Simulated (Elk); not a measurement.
# Magnetic state of TaCo2 from several starts

Does TaCo2 prefer parallel or opposed moments, or none?

Program: Elk 11.2.3 (patched build). Level of theory: PBE; all-electron APW+lo, Dirac cores, scalar-relativistic bands. Results are calculated unless marked as measured.

Report form: the programs' logs are mostly left out.

### Step 1. Starting point

The structure is cubic, space group Fd-3m (No. 227). The conventional cell has a = 6.710 Å, b = 6.710 Å, c = 6.710 Å, α = 90.00°, β = 90.00°, γ = 90.00°. Nearest to Ta lie 12 Co at 2.78 Å and 4 Ta at 2.91 Å. Nearest to Co lie 6 Co at 2.37 Å and 6 Ta at 2.78 Å. Farther neighbours are not listed.

### Step 2. Run 1 (ferro ++++)

The parallel start comes first: it fits the smallest cell, keeps the most symmetry and shows whether parallel moments form.

Moments are seeded by fields in the spheres (the last three columns under atoms), set against the wanted direction and reduced each loop.

File elk.in:

```
tasks
  0
  33
  73

xctype
  20

rgkmax
  7.0

nempty
  8

swidth
  0.003

reducebf
  0.5

epsengy
  1e-05

maxscl
  100

lmaxi
  2

lmaxapw
  10

lmaxo
  8

spinpol
  .true.

sppath
  './'

avec
  0.00000000000 6.34003114812 6.34003114812
  6.34003114812 0.00000000000 6.34003114812
  6.34003114812 6.34003114812 0.00000000000

atoms
  2
  'Ta.in'
  2
  0.0000000000 0.0000000000 0.0000000000   0.000000 0.000000 0.000000
  0.2500000000 0.2500000000 0.2500000000   0.000000 0.000000 0.000000
  'Co.in'
  4
  0.6250000000 0.6250000000 0.6250000000   0.000000 0.000000 -0.150000
  0.1250000000 0.6250000000 0.6250000000   0.000000 0.000000 -0.150000
  0.6250000000 0.6250000000 0.1250000000   0.000000 0.000000 -0.150000
  0.6250000000 0.1250000000 0.6250000000   0.000000 0.000000 -0.150000

ngridk
  6 6 6

plot3d
  0 0 0
  1 0 0
  0 1 0
  0 0 1
  24 24 24
```

Command:

```sh
$ OMP_NUM_THREADS=4 elk
```

Elapsed: 9 min, on 4 threads of Arm Neoverse V1, shared host; peak memory 0.83 GiB.

Spin moment in the muffin-tin sphere by atom:

```
atom  spin moment in the muffin-tin sphere (μB)
 Ta1                                     -0.033
 Ta2                                     -0.033
 Co3                                      0.234
 Co4                                      0.234
 Co5                                      0.234
 Co6                                      0.234
```

Numbers from this step:

```yaml
density_of_states_at_the_fermi_level: 9.127 states/eV/cell
moment_between_the_spheres: -0.01095 μB
magnetization: 0.8587 μB
final_state: ferromagnetic
```

After 29 cycles the largest moment stands at 0.234 μB.

### Step 3. Start 2: antiferro ++--

An opposed order shows whether the pairs that it reverses prefer unlike signs.

elk.in: that of step 2 with these lines changed.

```diff
@@ -2,4 +2,2 @@
   0
-  33
-  73
 
@@ -56,4 +54,4 @@
   0.1250000000 0.6250000000 0.6250000000   0.000000 0.000000 -0.150000
-  0.6250000000 0.6250000000 0.1250000000   0.000000 0.000000 -0.150000
-  0.6250000000 0.1250000000 0.6250000000   0.000000 0.000000 -0.150000
+  0.6250000000 0.6250000000 0.1250000000   0.000000 0.000000 0.150000
+  0.6250000000 0.1250000000 0.6250000000   0.000000 0.000000 0.150000
 
@@ -61,8 +59 @@
   6 6 6
-
-plot3d
-  0 0 0
-  1 0 0
-  0 1 0
-  0 0 1
-  24 24 24
```

Command:

```sh
$ OMP_NUM_THREADS=4 elk
```

Run time: 31 min. Hardware: 4 threads; peak memory 0.85 GiB; 2 h of CPU time.

The moments died away, and this build then starts once more from a stronger push, within the same count of loops. That gave no lower state.

The spin moment in the muffin-tin sphere vanishes on all atoms.

Numbers from this step:

```yaml
final_state: non-magnetic
```

It lies 0.237 meV a seeded atom over the first start.

### Step 4. Start 3: no spin polarisation

This run holds no moments, which gives a state to set the others against.

File elk.in:

```
tasks
  0

xctype
  20

rgkmax
  7.0

nempty
  8

swidth
  0.003

epsengy
  1e-05

maxscl
  100

lmaxi
  2

lmaxapw
  10

lmaxo
  8

sppath
  './'

avec
  0.00000000000 6.34003114812 6.34003114812
  6.34003114812 0.00000000000 6.34003114812
  6.34003114812 6.34003114812 0.00000000000

atoms
  2
  'Ta.in'
  2
  0.0000000000 0.0000000000 0.0000000000   0.000000 0.000000 0.000000
  0.2500000000 0.2500000000 0.2500000000   0.000000 0.000000 0.000000
  'Co.in'
  4
  0.6250000000 0.6250000000 0.6250000000   0.000000 0.000000 0.000000
  0.1250000000 0.6250000000 0.6250000000   0.000000 0.000000 0.000000
  0.6250000000 0.6250000000 0.1250000000   0.000000 0.000000 0.000000
  0.6250000000 0.1250000000 0.6250000000   0.000000 0.000000 0.000000

ngridk
  6 6 6
```

Command:

```sh
$ OMP_NUM_THREADS=4 elk
```

Elapsed: 50 s, on 4 threads; peak memory 0.31 GiB; 3.1 min of CPU time.

Read from the output:

```
density of states at the Fermi level : 9.746 states/eV/cell
final state                          : non-magnetic (no spin polarisation)
```

It lies 0.342 meV a seeded atom over the first start.

### Step 5. A faulty input

A slip in the input shows what the program catches and what it lets pass.

elk.in: that of step 2 with these lines changed.

```diff
@@ -2,4 +2,2 @@
   0
-  33
-  73
 
@@ -38,2 +36,8 @@
 
+mixtype
+  0
+
+beta0
+  0.8
+
 sppath
@@ -61,8 +65 @@
   6 6 6
-
-plot3d
-  0 0 0
-  1 0 0
-  0 1 0
-  0 0 1
-  24 24 24
```

Command:

```sh
$ OMP_NUM_THREADS=4 elk
```

The job ended after 5 min (4 threads; peak memory 0.8 GiB).

The run was cut off at its time limit.

The fault put into the input: linear mixing far too strong.

After 16 loops the RMS change of the potential stands at 6e+00 Ha, and it does not fall steadily.

Taking so much of each cycle's output makes the cycles overshoot; a small step or a mixer with history is the cure.

### Step 6. The states side by side

These are free energies at a smearing of 0.0816 eV, so its entropy term is in the differences. They are divided by the number of seeded atoms, so that cells of unlike size compare.

Orders:

```
               start    final state  typed order kept  energy over the lowest (meV a seeded atom)  largest sphere moment (μB)  net moment (μB a primitive cell)  DOS at the Fermi level (states/eV a primitive cell)  mesh matched  CPU time (s)
          ferro ++++  ferromagnetic               yes                                           0                      0.2338                            0.8587                                                9.127           yes          2124
      antiferro ++--   non-magnetic                no                                      0.2366                           0                                 0                                                9.746           yes          7199
no spin polarisation   non-magnetic                 -                                      0.3424                           0                                 0                                                9.746           yes         186.3
```

### Step 7. Outcome

| Quantity | Value |
| --- | --- |
| lowest state found | ferromagnetic (typed ferro ++++) |
| largest site moment | 0.234 μB |
| next state | non-magnetic, 0.237 meV a seeded atom higher |
| energy gained by spin polarisation | 0.342 meV a seeded atom |

In words: The lowest state found is ferromagnetic, reached from the start ferro ++++, with moments up to 0.234 μB. The two lowest states lie so close that the mesh, the functional or spin–orbit coupling could swap them. Spin polarisation gains little. 1 start left the typed pattern (a sign turned or a seeded moment died), so such an energy belongs to the state reached, not the one typed. This is the lowest of 3 finished starts, no proof of the ground state.

[Logs and program files are shortened in this print: banners, set-up blocks, solver, clock and traceback lines can be left out without a mark of their own.]

[Logs are printed without paths, hosts, clocks, repeated set-up lines and the standing remarks that a program may print on its own settings, such as how far it seeks lower states.]

[Hosts, paths, dates, database ids (printed as entryN), source tags and the programs' standing remarks are cut or masked in the printed files.]

[Where a cell is said to come from a database of computed structures, the database is the Materials Project.]
